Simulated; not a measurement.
## The vacancy V_O in Na3BrO (Pm-3m) at charge 0

How does the lattice of Na3BrO (Pm-3m) respond to V_O at charge 0, and which states lie at the filling edge? The model is a cell of 60 host atoms with 1 O taken out.

Method: plane-wave PAW DFT, PBEsol; relaxation and single points of a defect supercell.

## 1. Starting point

The cell holds 59 atoms: 36 Na, 12 Br and 11 O. Its edges and angles: a = 10.156 Å, b = 12.847 Å, c = 9.084 Å, α = 90.0°, β = 90.0°, γ = 108.4°. It derives from Na3BrO (space group Pm-3m). Nearest the centre at fractional (0.667, 0.417, 0.750): Na18 at 2.27 Å, Na9 at 2.27 Å, Na50 at 2.27 Å, Na24 at 2.27 Å, Na20 at 2.27 Å, Na46 at 2.27 Å, Br39 at 3.93 Å, Br54 at 3.93 Å.

Screening for the image-charge correction: ε∞ = 3.26, ε0 = 9.40, from a response run on this crystal (DFPT, PBEsol) at that run's own cell.

The cell's shortest repeat is 9.1 Å.

## 2. Geometry, PBEsol

Each atom starts 0.05 Å or so off its site in a random direction: a symmetric start keeps its symmetry, and would miss off-centre moves and Jahn–Teller distortions. Forces are taken at one point at (¼, ¼, ¼).

Contents of q0.relax/input.yaml:

```yaml
crystal:
  lattice:
    - [9.08406599, 4.54203299, 0.0]
    - [-9.08406599, 9.08406599, 0.0]
    - [0.0, 0.0, 9.08406599]
  atoms:
    - { symbol: Na, position: [0.16666667, 0.16666667, 0.25] }
    - { symbol: Na, position: [0.5, 0.0, 0.25] }
    - { symbol: Na, position: [0.83333333, 0.33333333, 0.25] }
    - { symbol: Na, position: [0.16666667, 0.41666667, 0.25] }
    - { symbol: Na, position: [0.5, 0.25, 0.25] }
    - { symbol: Na, position: [0.83333333, 0.08333333, 0.25] }
    - { symbol: Na, position: [0.0, 0.25, 0.0] }
    - { symbol: Na, position: [0.33333333, 0.08333333, 0.0] }
    - { symbol: Na, position: [0.66666667, 0.41666667, 0.0] }
    - { symbol: Br, position: [0.0, 0.0, 0.0] }
    - { symbol: Br, position: [0.33333333, 0.33333333, 0.0] }
    - { symbol: Br, position: [0.66666667, 0.16666667, 0.0] }
    - { symbol: O, position: [0.0, 0.25, 0.25] }
    - { symbol: O, position: [0.33333333, 0.08333333, 0.25] }
    - { symbol: O, position: [0.66666667, 0.41666667, 0.25] }
    - { symbol: Na, position: [0.16666667, 0.16666667, 0.75] }
    - { symbol: Na, position: [0.5, 0.0, 0.75] }
    - { symbol: Na, position: [0.83333333, 0.33333333, 0.75] }
    - { symbol: Na, position: [0.16666667, 0.41666667, 0.75] }
    - { symbol: Na, position: [0.5, 0.25, 0.75] }
    - { symbol: Na, position: [0.83333333, 0.08333333, 0.75] }
    - { symbol: Na, position: [0.0, 0.25, 0.5] }
    - { symbol: Na, position: [0.33333333, 0.08333333, 0.5] }
    - { symbol: Na, position: [0.66666667, 0.41666667, 0.5] }
    - { symbol: Br, position: [0.0, 0.0, 0.5] }
    - { symbol: Br, position: [0.33333333, 0.33333333, 0.5] }
    - { symbol: Br, position: [0.66666667, 0.16666667, 0.5] }
    - { symbol: O, position: [0.0, 0.25, 0.75] }
    - { symbol: O, position: [0.33333333, 0.08333333, 0.75] }
    - { symbol: Na, position: [0.16666667, 0.66666667, 0.25] }
    - { symbol: Na, position: [0.5, 0.5, 0.25] }
    - { symbol: Na, position: [0.83333333, 0.83333333, 0.25] }
    - { symbol: Na, position: [0.16666667, 0.91666667, 0.25] }
    - { symbol: Na, position: [0.5, 0.75, 0.25] }
    - { symbol: Na, position: [0.83333333, 0.58333333, 0.25] }
    - { symbol: Na, position: [0.0, 0.75, 0.0] }
    - { symbol: Na, position: [0.33333333, 0.58333333, 0.0] }
    - { symbol: Na, position: [0.66666667, 0.91666667, 0.0] }
    - { symbol: Br, position: [0.0, 0.5, 0.0] }
    - { symbol: Br, position: [0.33333333, 0.83333333, 0.0] }
    - { symbol: Br, position: [0.66666667, 0.66666667, 0.0] }
    - { symbol: O, position: [0.0, 0.75, 0.25] }
    - { symbol: O, position: [0.33333333, 0.58333333, 0.25] }
    - { symbol: O, position: [0.66666667, 0.91666667, 0.25] }
    - { symbol: Na, position: [0.16666667, 0.66666667, 0.75] }
    - { symbol: Na, position: [0.5, 0.5, 0.75] }
    - { symbol: Na, position: [0.83333333, 0.83333333, 0.75] }
    - { symbol: Na, position: [0.16666667, 0.91666667, 0.75] }
    - { symbol: Na, position: [0.5, 0.75, 0.75] }
    - { symbol: Na, position: [0.83333333, 0.58333333, 0.75] }
    - { symbol: Na, position: [0.0, 0.75, 0.5] }
    - { symbol: Na, position: [0.33333333, 0.58333333, 0.5] }
    - { symbol: Na, position: [0.66666667, 0.91666667, 0.5] }
    - { symbol: Br, position: [0.0, 0.5, 0.5] }
    - { symbol: Br, position: [0.33333333, 0.83333333, 0.5] }
    - { symbol: Br, position: [0.66666667, 0.66666667, 0.5] }
    - { symbol: O, position: [0.0, 0.75, 0.75] }
    - { symbol: O, position: [0.33333333, 0.58333333, 0.75] }
    - { symbol: O, position: [0.66666667, 0.91666667, 0.75] }
  host:
    repeats: [1, 2, 2]
    atoms:
      - { symbol: Na, position: [0.16666667, 0.33333333, 0.5] }
      - { symbol: Na, position: [0.5, 0.0, 0.5] }
      # ... 13 more atoms of the perfect host
basis:
  ecutwfc: 420
  xc_grid: 2
hamiltonian:
  xc: pbesol
kpoints:
  mp_grid: { grid: [1, 1, 1], shift: [0.25, 0.25, 0.25] }
scf:
  occupations: { method: fixed }
  max_iter: 60
output:
  forces: true
  charged_corrections:
    epsilon: 3.26
    static_epsilon: 9.4
    defect_position: [0.666667, 0.416667, 0.75]
relax:
  f_tol: 0.02
  max_steps: 80
  random_displacement: { amplitude: 0.05, seed: 5753 }
checkpoint:
  write: "../q0.relax.run"
  compress: false
  write_wavefunctions: true
  write_every: 100000
```

The run is started by

```console
$ dft run input.yaml --threads 4 --pin off --max-ram 14131MiB --backend cpu --events-out ev --progress --plain --runs-dir out
```

Numbers of over 12 decimals in the logs are rounded to 6 here.

The program printed:

```text
[... repeated set-up lines and file paths are left out, and long positions are rounded to six places ...]
Engine: dft, aarch64-unknown-linux-gnu
Pseudopotentials: kind: paw
Pseudopotential: Na, paw, valence charge 9, recommended cutoff 420 eV (normal), Na.paw
Pseudopotential: Br, paw, valence charge 7, recommended cutoff 420 eV (normal), Br.paw
Pseudopotential: O, paw, valence charge 6, recommended cutoff 420 eV (normal), O.paw
Functional definition: PBEsol
  exchange = pbesol_x
  correlation = pbesol_c
Crystal: 59 atoms, lattice volume = 1124.429 Å³
Basis set: ecut = 420 eV, 22007 PW (Γ), exchange–correlation on 144×180×128 points (8 copies of the dense FFT grid, shifted against one another)
Bands: 296, of which v1, the nominal top of the filled ones, is band 237 counted from 1 (236 counted from 0)
Symmetry: 1 space group operations
k-points: 1
Non-local potential: Na, projectors of the file, l = 0: 3, l = 1: 2, l = 2: 1
Non-local potential: Br, projectors of the file, l = 0: 2, l = 1: 2, l = 2: 2
Non-local potential: O, projectors of the file, l = 0: 2, l = 1: 2, l = 2: 1
PAW form: soft (Blöchl's): semilocal exchange-correlation on the pseudo side does not see the compensation charge
PAW frozen core: Na, regenerated for the run's functional, and the local potential with it (the file was generated under x = pbe(κ = 0.804, μ = 0.219515), c = pbe(β = 0.066725))
PAW frozen core: Br, regenerated for the run's functional, and the local potential with it (the file was generated under x = pbe(κ = 0.804, μ = 0.219515), c = pbe(β = 0.066725))
PAW frozen core: O, regenerated for the run's functional, and the local potential with it (the file was generated under x = pbe(κ = 0.804, μ = 0.219515), c = pbe(β = 0.066725))
PAW one-centre angular grid: Na, 110 points (default); XC on 64 Gauss nodes
PAW one-centre angular grid: Br, 110 points (default); XC on 64 Gauss nodes
PAW one-centre angular grid: O, 110 points (default); XC on 64 Gauss nodes
Initial density: superposition of atomic densities (neutral atoms: chi_scale 0, normalization atom), corrected by the library's trained network
Initial wavefunctions: pseudopotential atomic-orbital guess
Functional: x = pbesol(κ = 0.804, μ = 0.123457), c = pbesol(β = 0.046)
SCF iter   1: F=—  HF=-92188.373776 eV  |F-HF|=—  |Δ(HF+E_count)|=         —  Δρ=5.97e-3  dr2=3.57e-1  ethr=1.77e-3  ⟨swp⟩=5.0  Hψ=850  notcnv=0  defer=57
preconditioner: auto → Resta (q_TF=auto, 2.362 Å⁻¹)  ε∞=3.9  [insulator: Δε(μ)=1.367 eV  Ē_g=7.737 eV  n_scr=252 (ndim 8)  ℏωp=13.1 eV  f_vac=0.007  ε∞_Penn≈3.9]
SCF iter   2: F=—  HF=-92188.257163 eV  |F-HF|=—  |Δ(HF+E_count)|=   1.17e-1  Δρ=2.40e-3  dr2=7.10e-2  ethr=7.53e-5  ⟨swp⟩=2.0  Hψ=399  notcnv=0  defer=57
SCF iter   3: F=—  HF=-92188.243524 eV  |F-HF|=—  |Δ(HF+E_count)|=   1.36e-2  Δρ=9.83e-4  dr2=1.84e-2  ethr=1.50e-5  ⟨swp⟩=2.0  Hψ=324  notcnv=0  defer=57
SCF iter   4: F=—  HF=-92188.239794 eV  |F-HF|=—  |Δ(HF+E_count)|=   3.73e-3  Δρ=4.75e-4  dr2=4.32e-3  ethr=3.89e-6  ⟨swp⟩=2.0  Hψ=310  notcnv=0  defer=57
SCF iter   5: F=—  HF=-92188.238129 eV  |F-HF|=—  |Δ(HF+E_count)|=   1.66e-3  Δρ=2.27e-4  dr2=8.28e-4  ethr=9.11e-7  ⟨swp⟩=2.0  Hψ=377  notcnv=0  defer=57
SCF iter   6: F=—  HF=-92188.237968 eV  |F-HF|=—  |Δ(HF+E_count)|=   1.61e-4  Δρ=7.08e-5  dr2=7.22e-5  ethr=1.75e-7  ⟨swp⟩=2.0  Hψ=325  notcnv=0  defer=57
SCF iter   7: F=-92188.237975 eV  HF=-92188.237973 eV  |F-HF|=1.08e-6  |Δ(HF+E_count)|=   5.62e-6  Δρ=1.83e-5  dr2=5.00e-6  ethr=2.11e-9  ⟨swp⟩=3.0  Hψ=954  notcnv=0
SCF 1 converged in 7 iterations: F = -92188.237975 eV  dr2 = 5.00e-6
  greatest PAW one-centre occupation: 0.999 electrons in one spin orbital (limit 2), on the Na atom at site 21 (counted from 0), in its partial waves of l = 0
relax step   1: F+E_penalty+E_count = -92188.23797458 eV  Δ(F+E_penalty+E_count) = +0.000e0 eV  max|allowed force component| = 6.437e-1 eV/Å  Δτ_max = 0.0000 Å  (7 SCF iters, dr2 threshold 1.00e-5 eV, accepted)
[... the SCF cycles and remarks between the steps are left out from here to the last step ...]
relax step   2: F+E_penalty+E_count = -92188.51715379 eV  Δ(F+E_penalty+E_count) = -2.792e-1 eV  max|allowed force component| = 2.766e-1 eV/Å  Δτ_max = 0.1218 Å  (7 SCF iters, dr2 threshold 2.59e-5 eV, accepted)
relax step   3: F+E_penalty+E_count = -92188.58507994 eV  Δ(F+E_penalty+E_count) = -6.793e-2 eV  max|allowed force component| = 1.194e-2 eV/Å  Δτ_max = 0.0576 Å  (7 SCF iters, dr2 threshold 4.78e-6 eV, accepted)
iter 1 solved again at ethr=3.89e-10 eV; its pass at ethr=3.10e-3 eV (dr2=1.85e-6 eV) is discarded
SCF iter   1: F=—  HF=-92188.587521 eV  |F-HF|=—  |Δ(HF+E_count)|=         —  Δρ=1.43e-5  dr2=1.87e-6  ethr=3.89e-10  ⟨swp⟩=1.0  Hψ=718  notcnv=0  defer=52
SCF iter   2: F=—  HF=-92188.585080 eV  |F-HF|=—  |Δ(HF+E_count)|=   2.44e-3  Δρ=1.08e-5  dr2=1.17e-6  ethr=3.89e-10  ⟨swp⟩=3.0  Hψ=690  notcnv=0  defer=52
SCF iter   3: F=—  HF=-92188.585080 eV  |F-HF|=—  |Δ(HF+E_count)|=   1.33e-7  Δρ=3.86e-6  dr2=1.71e-7  ethr=2.48e-10  ⟨swp⟩=2.0  Hψ=323  notcnv=0  defer=52
SCF iter   4: F=-92188.585080 eV  HF=-92188.585080 eV  |F-HF|=1.56e-8  |Δ(HF+E_count)|=   1.30e-7  Δρ=2.36e-6  dr2=4.44e-8  ethr=2.11e-11  ⟨swp⟩=4.0  Hψ=805  notcnv=0
SCF 4 converged in 4 iterations: F = -92188.585080 eV  dr2 = 4.44e-8
relax step   4: F+E_penalty+E_count = -92188.58508048 eV  Δ(F+E_penalty+E_count) = -5.375e-7 eV  max|allowed force component| = 1.193e-2 eV/Å  Δτ_max = 0.0000 Å  (4 SCF iters, accepted)
NSCF: frozen V_eff on 1 k-points
the band table was solved once a step of the walk had ended and its energy, with any forces and stress, was formed, with the checks that follow a solve (1248 applications of the Hamiltonian). They found nothing against the state; [...]
SCF converged after 4 iterations
Free energy (F): -92188.585080 eV
Harris-Foulkes:  -92188.585080 eV  (|F-HF|=1.56e-8)
Internal energy: -92188.585080 eV  (E = F + TS)
E sigma→0 (E₀):  -92188.585080 eV
Fermi energy:    5.097892 eV
--- Per-component energies (eV) ---
  E_band       = -7605.652509
  E_kinetic    = 7891.586370
  E_local      = -53858.957210  (includes V_loc(G=0)·N_el)
  E_nonlocal   = 5558.353275
  E_hartree    = 19410.594814
  E_xc         = -5347.289377
  E_vxc        = -4095.539472  (∫ρ·V_xc dr)
  E_paw        = -37225.915633  (= ΣΔE_a)
  E_vpaw       = -1922.306675  (= ΣTr[D̂ρ^β])
  E_aug_tail   = 0.025788  (compensation charges beyond the density's cutoff)
  E_ewald      = -28620.447494
  E_core_change = 3.464387  (= ΣΔE_core)
  E_smearing   = -0.000000  (= −TS)
  E_closure    = -0.000000  (closes the sum)
  Σ components = -92188.585080   (vs F -92188.585080, Δ=0.00e0)
--- Forces (eV/Å), atoms counted from 1 ---
  atom   1  Na    -0.00332949    -0.00072658     0.00338522
  atom   2  Na    -0.00112228     0.00602306     0.00014126
  [... 6 atoms left out ...]
  atom   9  Na    -0.00875579     0.00348883     0.01077157
  [... 8 atoms left out ...]
  atom  18  Na     0.00502441     0.00220695    -0.00064594
  [... 1 atom left out ...]
  atom  20  Na     0.00326122    -0.00385462    -0.00348269
  [... 3 atoms left out ...]
  atom  24  Na     0.00122250    -0.00564478    -0.00968230
  [... 14 atoms left out ...]
  atom  39  Br     0.00019915     0.00379786     0.00144196
  [... 1 atom left out ...]
  atom  41  Br    -0.00518995    -0.00165217    -0.00138214
  [... 4 atoms left out ...]
  atom  46  Na     0.00020683    -0.00801952     0.00299075
  [... 3 atoms left out ...]
  atom  50  Na     0.00579213    -0.00162085     0.00582345
  [... 3 atoms left out ...]
  atom  54  Br    -0.00559782     0.00317862     0.00432187
  [... 1 atom left out ...]
  atom  56  Br    -0.00666504     0.00219266    -0.00034572
  [... 3 atoms left out ...]
  max |Σ_I F_I| component: 6.62e-5 eV/Å
--- Band table (eV) ---
  k-point 0: bands = ["-46.8319", "-46.8300", "-46.8249", "-46.8245", [... 288 left out ...] "11.0985", "11.1387", "11.1522", "11.1894"]
--- Relaxed structure (4 steps of the walk, 4 accepted, 0 SCFs on fresh bases) ---
  F+E_penalty+E_count = -92188.58508048 eV   max|allowed force component| = 1.193e-2 eV/Å
  atoms:
    - { symbol: Na, position: [0.166556, 0.166087, 0.249176] }
    - { symbol: Na, position: [0.499797, -0.000830, 0.250830] }
    [... 6 atoms left out ...]
    - { symbol: Na, position: [0.667035, 0.415727, 0.007556] }
    [... 8 atoms left out ...]
    - { symbol: Na, position: [0.839894, 0.328678, 0.748839] }
    [... 1 atom left out ...]
    - { symbol: Na, position: [0.491972, 0.242904, 0.750571] }
    [... 3 atoms left out ...]
    - { symbol: Na, position: [0.665963, 0.416521, 0.492427] }
    [... 14 atoms left out ...]
    - { symbol: Br, position: [0.002543, 0.500702, 0.001774] }
    [... 1 atom left out ...]
    - { symbol: Br, position: [0.666047, 0.668611, 0.001644] }
    [... 4 atoms left out ...]
    - { symbol: Na, position: [0.493414, 0.504902, 0.750705] }
    [... 3 atoms left out ...]
    - { symbol: Na, position: [0.839379, 0.590434, 0.749453] }
    [... 3 atoms left out ...]
    - { symbol: Br, position: [0.001672, 0.499765, 0.498033] }
    [... 1 atom left out ...]
    - { symbol: Br, position: [0.666502, 0.668884, 0.498627] }
    [... 3 atoms left out ...]
```

Run time: 65 s. Hardware: 4 threads of Arm Neoverse V1, shared host; peak memory 2 GiB; 4 min of CPU time.

Step by step:

| step | energy less that of the first step (eV) | largest force component (eV/Å) |
| --- | --- | --- |
| 1 | 0.0000 | 0.6437 |
| 2 | -0.2792 | 0.2766 |
| 3 | -0.3471 | 0.0119 |
| 4 | -0.3471 | 0.0119 |

The atoms that moved most (Å, from the sites as typed, ahead of the random displacement, the mean shift of all atoms taken out):

| atom | dx | dy | dz | length |
| --- | --- | --- | --- | --- |
| Na46 | -0.104 | 0.020 | 0.005 | 0.106 |
| Na18 | 0.102 | -0.007 | -0.011 | 0.103 |
| Na50 | -0.009 | 0.098 | -0.006 | 0.098 |
| Na20 | -0.008 | -0.095 | 0.004 | 0.096 |
| Na24 | -0.005 | 0.001 | -0.070 | 0.070 |
| Na9 | 0.012 | -0.001 | 0.068 | 0.069 |
| Na37 | -0.040 | 0.010 | 0.008 | 0.042 |
| O28 | 0.041 | -0.004 | -0.003 | 0.041 |

The largest force component ends at 0.0119 eV/Å, within the tolerance of 0.02 eV/Å. The energy fell by 0.35 eV, counted from the randomly displaced start.

The atoms nearest to the centre after the run:

| atom | distance (Å) |
| --- | --- |
| Na9 | 2.340 |
| Na24 | 2.340 |
| Na50 | 2.363 |
| Na20 | 2.372 |
| Na18 | 2.373 |
| Na46 | 2.375 |
| Br54 | 3.957 |
| Br39 | 3.963 |
| Br27 | 3.964 |
| Br41 | 3.964 |
| Br56 | 3.964 |
| Br11 | 3.967 |
| Br26 | 3.973 |
| Br12 | 3.973 |

(Part 1 of 2 ends here.)

[Logs are printed without paths, hosts, clocks, repeated set-up lines and the standing remarks that a program may print on its own settings, such as how far it seeks lower states.]

[Hosts, paths, dates, database ids (printed as entryN), source tags and the programs' standing remarks are cut or masked in the printed files.]

[A defect's name tells the site on which it was built; relaxed atoms can leave that site.]

[For some hosts the program warned that the k-mesh of the response run may be too coarse for force constants and the static dielectric constant; such warnings are not shown here.]
